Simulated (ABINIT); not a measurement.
# BAs (P6_3mc): a self-consistent loop beyond G0W0, cycle by cycle

Aim: iterate the self-energy on BAs (P6_3mc) and follow the gap from cycle to cycle.

Program: ABINIT 10.8.3. Level of theory: LDA and many-body steps on it, plane waves. Results are calculated unless marked as measured.

This is a report of a sequence of runs, with most program output left out.

## 1. The structure

Symmetry: P6_3mc, No. 186, hexagonal system. Conventional cell: a = 3.391 Å, b = 3.391 Å, c = 5.610 Å, α = 90.00°, β = 90.00°, γ = 120.00°. B has 4 As at 2.08 to 2.10 Å nearest. Nearest to As lie 4 B at 2.08 to 2.10 Å. Farther neighbours are not listed.

The cell and positions are those that the Materials Project relaxed with its own functionals (PBE, PBE+U or r2SCAN), kept fixed. This is not the form that BAs usually takes at ambient conditions.

## 2. Empty states on the mesh, 3×3×2 mesh, 102 bands

This step: ABINIT 10.8.3; DFT, LDA, plane waves, norm-conserving pseudopotentials.

The sums over transitions need many empty states on a uniform mesh; this step solves for them.

File run.abi:

```
acell 3*1.0 Angstrom
rprim 
  3.390934005812 -0.000000000003 0.000000000000
  -1.695467002904 2.936634991591 0.000000000000
  0.000000000000 0.000000000000 5.609546000000
ntypat 2
znucl 5 33
natom 4
typat 1 1 2 2
xred 
  0.333333333333 0.666666666667 0.374676000000
  0.666666666667 0.333333333333 0.874676000000
  0.333333333333 0.666666666667 0.000323000000
  0.666666666667 0.333333333333 0.500323000000
pp_dirpath "pseudos"
pseudos "B.upf, As.upf"
ecut 44
ngkpt 3 3 2
nshiftk 1
shiftk 0 0 0
kptopt 1
chksymbreak 0
iscf -2
irdden 1
istwfk *1
nband 102
nbdbuf 8
tolwfr 1e-09
nstep 60
prtvol 0
indata_prefix "in"
outdata_prefix "out"
tmpdata_prefix "tmp"
```

On the command line:

```sh
$ OMP_NUM_THREADS=1 mpirun -n 4 abinit run.abi > log
```

Elapsed: 35 s, on 4 MPI ranks of Arm Neoverse V1, shared host; peak memory 0.33 GiB; 2.3 min of CPU time.

Numbers from this step:

```yaml
gap: 1.377 eV
k_of_the_valence_top: 0, 0, 0
k_of_the_conduction_bottom: 0.3333, 0.3333, 0
least_direct_gap: 2.029 eV
k_points_computed: 6
lowest_point_of_the_top_converged_band_above_the_valence_top: 54.8666 eV
```

On this mesh the gap is 1.377 eV.

The density comes from a self-consistent run that is not shown.

## 3. Screening, 3×3×2 mesh, 94 bands, screening to 130.6 eV

The RPA dielectric matrix is built and inverted for each q.

This step: RPA screening on LDA, plane waves, norm-conserving pseudopotentials.

Edit run.abi of step 2 so:

```diff
@@ -22,10 +22,11 @@
 chksymbreak 0
-iscf -2
-irdden 1
 istwfk *1
-nband 102
-nbdbuf 8
-tolwfr 1e-09
-nstep 60
-prtvol 0
+occopt 1
+irdwfk 1
+optdriver 3
+nband 94
+ecuteps 4.8
+inclvkb 2
+awtr 1
+symchi 1
 indata_prefix "in"
```

The job ended after 23 s (4 MPI ranks; peak memory 1 GiB; 93 s of CPU time).

Numbers from this step:

```
ε∞ with local fields, on this mesh, along the program's q direction : 14.08
the same without local fields                                       : 15.64
plasma frequency                                                    : 35.83 eV
plane waves in the screening matrix                                 : 197
```

Local fields lower ε∞ by 10 %. On a Γ-centred mesh this coarse the value itself is usually too large, while a short band sum pulls it down.

## 4. G0W0

The self-energy is evaluated for the states that the input lists, and the levels follow from it, in one-shot runs by the linearised quasiparticle equation.

This step: G0W0 on LDA, plane waves, norm-conserving pseudopotentials.

Edit run.abi of step 3 so:

```diff
@@ -25,8 +25,17 @@
 irdwfk 1
-optdriver 3
+optdriver 4
 nband 94
+gwcalctyp 0
+ecutsigx 44
+symsigma 1
+nkptgw 2
+kptgw 
+  0.0000000000 0.0000000000 0.0000000000
+  0.3333333333 0.3333333333 0.0000000000
+bdgw 
+  25 29
+  24 29
 ecuteps 4.8
-inclvkb 2
-awtr 1
-symchi 1
+irdscr 1
+ppmodel 1
 indata_prefix "in"
```

Run time: 7.5 s. Hardware: 4 MPI ranks; peak memory 0.73 GiB.

This step gave:

- G0W0 gap on the points computed: 1.816 eV
- starting gap on the mesh: 1.377 eV
- k of the valence top: 0, 0, 0
- k of the conduction bottom: 0.3333, 0.3333, 0
- Z at the valence top: 0.806
- Z at the conduction bottom: 0.824
- least direct G0W0 gap on the computed points: 2.707 eV

The gap on the mesh goes from 1.38 eV to 1.82 eV, a correction of +0.44 eV.

## 5. evGW0, cycle 1

This step: evGW0 on LDA, plane waves, norm-conserving pseudopotentials.

Edit run.abi of step 4 so:

```diff
@@ -27,12 +27,20 @@
 nband 94
-gwcalctyp 0
+gwcalctyp 10
 ecutsigx 44
 symsigma 1
-nkptgw 2
+nkptgw 6
 kptgw 
   0.0000000000 0.0000000000 0.0000000000
+  0.3333333333 0.0000000000 0.0000000000
   0.3333333333 0.3333333333 0.0000000000
+  0.0000000000 0.0000000000 0.5000000000
+  0.3333333333 0.0000000000 0.5000000000
+  0.3333333333 0.3333333333 0.5000000000
 bdgw 
-  25 29
-  24 29
+  21 34
+  21 34
+  21 34
+  21 34
+  21 34
+  21 34
 ecuteps 4.8
```

The job ended after 45 s (4 MPI ranks; peak memory 1.1 GiB).

Numbers from this step:

```yaml
quasiparticle_gap_on_the_mesh: 1.905 eV
gap_of_the_density_functional_on_the_mesh: 1.377 eV
k_of_the_valence_top: 0, 0, 0
k_of_the_conduction_bottom: 0.3333, 0.3333, 0
z_at_the_valence_top: 0.806
z_at_the_conduction_bottom: 0.824
least_direct_quasiparticle_gap_on_the_computed_points: 2.87 eV
```

Against G0W0 in ABINIT (3×3×2 mesh, 94 bands, screening to 130.6 eV, Godby-Needs plasmon pole), the gap moves by +0.089 eV. This first cycle still uses the starting levels; it takes the full correction, at all points of the mesh, and its linearised value is 1.816 eV.

## 6. evGW0, cycle 2

The corrected levels of the last cycle go back in.

Edit run.abi of step 5 so:

```diff
@@ -48,2 +48,3 @@
 ppmodel 1
+irdqps 1
 indata_prefix "in"
```

Wall time 46 s (4 MPI ranks); peak memory 1.1 GiB; 3 min of CPU time.

Numbers from this step:

| Item | Value |
| --- | --- |
| quasiparticle gap on the mesh | 1.874 eV |
| gap of the density functional on the mesh | 1.377 eV |
| k of the valence top | 0, 0, 0 |
| k of the conduction bottom | 0.3333, 0.3333, 0 |
| least direct quasiparticle gap on the computed points | 2.793 eV |

Against the cycle before, the gap moves by −0.031 eV.

## 7. evGW0, cycle 3

run.abi is that of step 6.

Elapsed: 45 s, on 4 MPI ranks; peak memory 1.1 GiB.

This step gave:

```
quasiparticle gap on the mesh                         : 1.874 eV
gap of the density functional on the mesh             : 1.377 eV
k of the valence top                                  : 0, 0, 0
k of the conduction bottom                            : 0.3333, 0.3333, 0
least direct quasiparticle gap on the computed points : 2.799 eV
```

Against the cycle before, the gap moves by +0.000 eV.

## 8. Screening, 3×3×2 mesh, 94 bands, screening to 130.6 eV

This step: RPA screening on LDA, plane waves, norm-conserving pseudopotentials.

File run.abi:

```
acell 3*1.0 Angstrom
rprim 
  3.390934005812 -0.000000000003 0.000000000000
  -1.695467002904 2.936634991591 0.000000000000
  0.000000000000 0.000000000000 5.609546000000
ntypat 2
znucl 5 33
natom 4
typat 1 1 2 2
xred 
  0.333333333333 0.666666666667 0.374676000000
  0.666666666667 0.333333333333 0.874676000000
  0.333333333333 0.666666666667 0.000323000000
  0.666666666667 0.333333333333 0.500323000000
pp_dirpath "pseudos"
pseudos "B.upf, As.upf"
ecut 44
ngkpt 3 3 2
nshiftk 1
shiftk 0 0 0
kptopt 1
chksymbreak 0
istwfk *1
occopt 1
irdwfk 1
optdriver 3
nband 94
ecuteps 4.8
inclvkb 2
awtr 1
symchi 1
gwcalctyp 10
mbpt_sciss 0.816 eV
nqptdm 1
qptdm 
  0 0 0
indata_prefix "in"
outdata_prefix "out"
tmpdata_prefix "tmp"
```

Wall time 11 s (4 MPI ranks); peak memory 0.9 GiB; 42 s of CPU time.

This step gave:

- ε∞ with local fields, on this mesh, along the program's q direction: 12.36
- the same without local fields: 13.58
- plasma frequency: 35.83 eV
- plane waves in the screening matrix: 197

This screening uses the functional's bands under a rigid shift, the mean opening of the cycle before.

## 9. Screening, 3×3×2 mesh, 94 bands, screening to 130.6 eV

This step: RPA screening on LDA from quasiparticle energies, plane waves, norm-conserving pseudopotentials.

Edit run.abi of step 8 so:

```diff
@@ -31,7 +31,11 @@
 symchi 1
+irdqps 1
 gwcalctyp 10
-mbpt_sciss 0.816 eV
-nqptdm 1
+nqptdm 5
 qptdm 
-  0 0 0
+  0.3333333333 0.0000000000 0.0000000000
+  0.3333333333 0.3333333333 0.0000000000
+  0.0000000000 0.0000000000 0.5000000000
+  0.3333333333 0.0000000000 0.5000000000
+  0.3333333333 0.3333333333 0.5000000000
 indata_prefix "in"
```

File mrgscr.stdin:

```
2
merged
q0_SCR
out_SCR
1
```

On the command line:

```sh
$ OMP_NUM_THREADS=1 mpirun -n 4 abinit run.abi > log; mrgscr < mrgscr.stdin
```

Elapsed: 16 s, on 4 MPI ranks; peak memory 0.9 GiB.

Numbers from this step:

- plasma frequency: 35.83 eV
- plane waves in the screening matrix: 197

This screening reads the quasiparticle levels of the cycle before.

## 10. evGW, cycle 1

This step: evGW on LDA, plane waves, norm-conserving pseudopotentials.

Edit run.abi of step 9 so:

```diff
@@ -25,12 +25,10 @@
 irdwfk 1
-optdriver 3
+optdriver 4
 nband 94
-ecuteps 4.8
-inclvkb 2
-awtr 1
-symchi 1
-irdqps 1
 gwcalctyp 10
-nqptdm 5
-qptdm 
+ecutsigx 44
+symsigma 1
+nkptgw 6
+kptgw 
+  0.0000000000 0.0000000000 0.0000000000
   0.3333333333 0.0000000000 0.0000000000
@@ -40,2 +38,13 @@
   0.3333333333 0.3333333333 0.5000000000
+bdgw 
+  21 34
+  21 34
+  21 34
+  21 34
+  21 34
+  21 34
+ecuteps 4.8
+irdscr 1
+ppmodel 1
+irdqps 1
 indata_prefix "in"
```

On the command line:

```sh
$ OMP_NUM_THREADS=1 mpirun -n 4 abinit run.abi > log
```

The job ended after 47 s (4 MPI ranks; peak memory 1.1 GiB).

This step gave:

| Quantity | Value |
| --- | --- |
| quasiparticle gap on the mesh | 1.957 eV |
| gap of the density functional on the mesh | 1.377 eV |
| k of the valence top | 0, 0, 0 |
| k of the conduction bottom | 0.3333, 0.3333, 0 |
| least direct quasiparticle gap on the computed points | 2.901 eV |

Against G0W0 in ABINIT (3×3×2 mesh, 94 bands, screening to 130.6 eV, Godby-Needs plasmon pole), the gap moves by +0.141 eV.

## 11. Screening, 3×3×2 mesh, 94 bands, screening to 130.6 eV

This step: RPA screening on LDA, plane waves, norm-conserving pseudopotentials.

File run.abi:

```
acell 3*1.0 Angstrom
rprim 
  3.390934005812 -0.000000000003 0.000000000000
  -1.695467002904 2.936634991591 0.000000000000
  0.000000000000 0.000000000000 5.609546000000
ntypat 2
znucl 5 33
natom 4
typat 1 1 2 2
xred 
  0.333333333333 0.666666666667 0.374676000000
  0.666666666667 0.333333333333 0.874676000000
  0.333333333333 0.666666666667 0.000323000000
  0.666666666667 0.333333333333 0.500323000000
pp_dirpath "pseudos"
pseudos "B.upf, As.upf"
ecut 44
ngkpt 3 3 2
nshiftk 1
shiftk 0 0 0
kptopt 1
chksymbreak 0
istwfk *1
occopt 1
irdwfk 1
optdriver 3
nband 94
ecuteps 4.8
inclvkb 2
awtr 1
symchi 1
gwcalctyp 10
mbpt_sciss 0.926 eV
nqptdm 1
qptdm 
  0 0 0
indata_prefix "in"
outdata_prefix "out"
tmpdata_prefix "tmp"
```

Run time: 11 s. Hardware: 4 MPI ranks; peak memory 0.9 GiB.

This step gave:

| Property | Result |
| --- | --- |
| ε∞ with local fields, on this mesh, along the program's q direction | 12.16 |
| the same without local fields | 13.34 |
| plasma frequency | 35.83 eV |
| plane waves in the screening matrix | 197 |

This screening uses the functional's bands under a rigid shift, the mean opening of the cycle before.

## 12. Screening, 3×3×2 mesh, 94 bands, screening to 130.6 eV

This step: RPA screening on LDA from quasiparticle energies, plane waves, norm-conserving pseudopotentials.

Edit run.abi of step 11 so:

```diff
@@ -31,7 +31,11 @@
 symchi 1
+irdqps 1
 gwcalctyp 10
-mbpt_sciss 0.926 eV
-nqptdm 1
+nqptdm 5
 qptdm 
-  0 0 0
+  0.3333333333 0.0000000000 0.0000000000
+  0.3333333333 0.3333333333 0.0000000000
+  0.0000000000 0.0000000000 0.5000000000
+  0.3333333333 0.0000000000 0.5000000000
+  0.3333333333 0.3333333333 0.5000000000
 indata_prefix "in"
```

mrgscr.stdin is that of step 9.

On the command line:

```sh
$ OMP_NUM_THREADS=1 mpirun -n 4 abinit run.abi > log; mrgscr < mrgscr.stdin
```

Wall time 16 s (4 MPI ranks); peak memory 0.9 GiB.

Numbers from this step:

```yaml
plasma_frequency: 35.83 eV
plane_waves_in_the_screening_matrix: 197
```

This screening reads the quasiparticle levels of the cycle before.

## 13. evGW, cycle 2

This step: evGW on LDA, plane waves, norm-conserving pseudopotentials.

Edit run.abi of step 12 so:

```diff
@@ -25,12 +25,10 @@
 irdwfk 1
-optdriver 3
+optdriver 4
 nband 94
-ecuteps 4.8
-inclvkb 2
-awtr 1
-symchi 1
-irdqps 1
 gwcalctyp 10
-nqptdm 5
-qptdm 
+ecutsigx 44
+symsigma 1
+nkptgw 6
+kptgw 
+  0.0000000000 0.0000000000 0.0000000000
   0.3333333333 0.0000000000 0.0000000000
@@ -40,2 +38,13 @@
   0.3333333333 0.3333333333 0.5000000000
+bdgw 
+  21 34
+  21 34
+  21 34
+  21 34
+  21 34
+  21 34
+ecuteps 4.8
+irdscr 1
+ppmodel 1
+irdqps 1
 indata_prefix "in"
```

On the command line:

```sh
$ OMP_NUM_THREADS=1 mpirun -n 4 abinit run.abi > log
```

Elapsed: 46 s, on 4 MPI ranks; peak memory 1.1 GiB; 3 min of CPU time.

Numbers from this step:

- quasiparticle gap on the mesh: 1.963 eV
- gap of the density functional on the mesh: 1.377 eV
- k of the valence top: 0, 0, 0
- k of the conduction bottom: 0.3333, 0.3333, 0
- least direct quasiparticle gap on the computed points: 2.907 eV

Against the cycle before, the gap moves by +0.006 eV.

## 14. The runs together

Times are wall times on 4 MPI ranks of Arm Neoverse V1, shared host, good to a factor of about two. A run's time includes the screening step that it read.

```
           run   mesh  bands  screening cutoff (eV)  DFT gap (eV)  gap on the mesh (eV)  direct (eV)  ε∞ used  time
          G0W0  3×3×2     94                  130.6         1.377                 1.816        2.707    14.08  31 s
evGW0, cycle 1  3×3×2     94                  130.6         1.377                 1.905        2.870    14.08  68 s
evGW0, cycle 2  3×3×2     94                  130.6         1.377                 1.874        2.793    14.08  69 s
evGW0, cycle 3  3×3×2     94                  130.6         1.377                 1.874        2.799    14.08  69 s
 evGW, cycle 1  3×3×2     94                  130.6         1.377                 1.957        2.901    12.36  74 s
 evGW, cycle 2  3×3×2     94                  130.6         1.377                 1.963        2.907    12.16  73 s
```

## 15. Outcome

| Item | Value |
| --- | --- |
| G0W0 | 1.816 eV |
| evGW0, cycle 1 | 1.905 eV |
| evGW0, cycle 2 | 1.874 eV |
| evGW0, cycle 3 | 1.874 eV |
| evGW, cycle 1 | 1.957 eV |
| evGW, cycle 2 | 1.963 eV |
| known limits | not at the basis limit; no spin-orbit coupling; coarse k mesh |

In words: Only the bands that the input lists are updated; the others, empty or deep, keep the functional's energies or take a rigid shift. The evGW loop starts from the last levels of evGW0, so its cycles and time come on top of those. evGW0 ends at 1.87 eV, +0.06 eV from G0W0, after 3 cycles that took 2.3 min beside the first screening; the last moved the gap by 0.000 eV. evGW ends at 1.96 eV, +0.15 eV from G0W0, after 2 cycles that took 2.5 min beside the first screening; the last moved the gap by 0.006 eV. The first cycle of evGW0 takes the full correction, without the factor Z, so it overshoots the one-shot value. Bands and cutoff are finite, so the gap is not at the basis limit. The miss can reach some tenths of an eV and take either sign; the mesh is an error of its own. A denser mesh or path gives a starting gap of 1.10 eV: the GW mesh misses a band edge, so its gaps are not the fundamental one. The 3×3×2 mesh is coarse for this cell, which bears on the long-range parts of exchange and screening. In the updated screening the q = 0 part is built from Kohn-Sham bands under a rigid shift, the other q from the quasiparticle levels. The many-body steps are scalar-relativistic: spin-orbit coupling is not in them.

[Paths, hosts, dates, memory and timing lines, banners, echoed tables and standing remarks are left out of the program output.]

[Logs are printed without paths, hosts, clocks, repeated set-up lines and the standing remarks that a program may print on its own settings, such as how far it seeks lower states.]

[Runs of the session that timed out or met a known fault of the program may be left out.]

[Hosts, paths, dates, database ids (printed as entryN), source tags and the programs' standing remarks are cut or masked in the printed files.]

[G0W0 gaps are taken among the corrected bands and points alone; a level outside them can change the order at an edge.]

[Where the unnamed code stands beside ABINIT at settings called matched, ABINIT's density can come from a denser mesh and the files from another edition; pairs whose starting gaps differed by over 0.03 eV were left out, so agreement reads better than it is.]
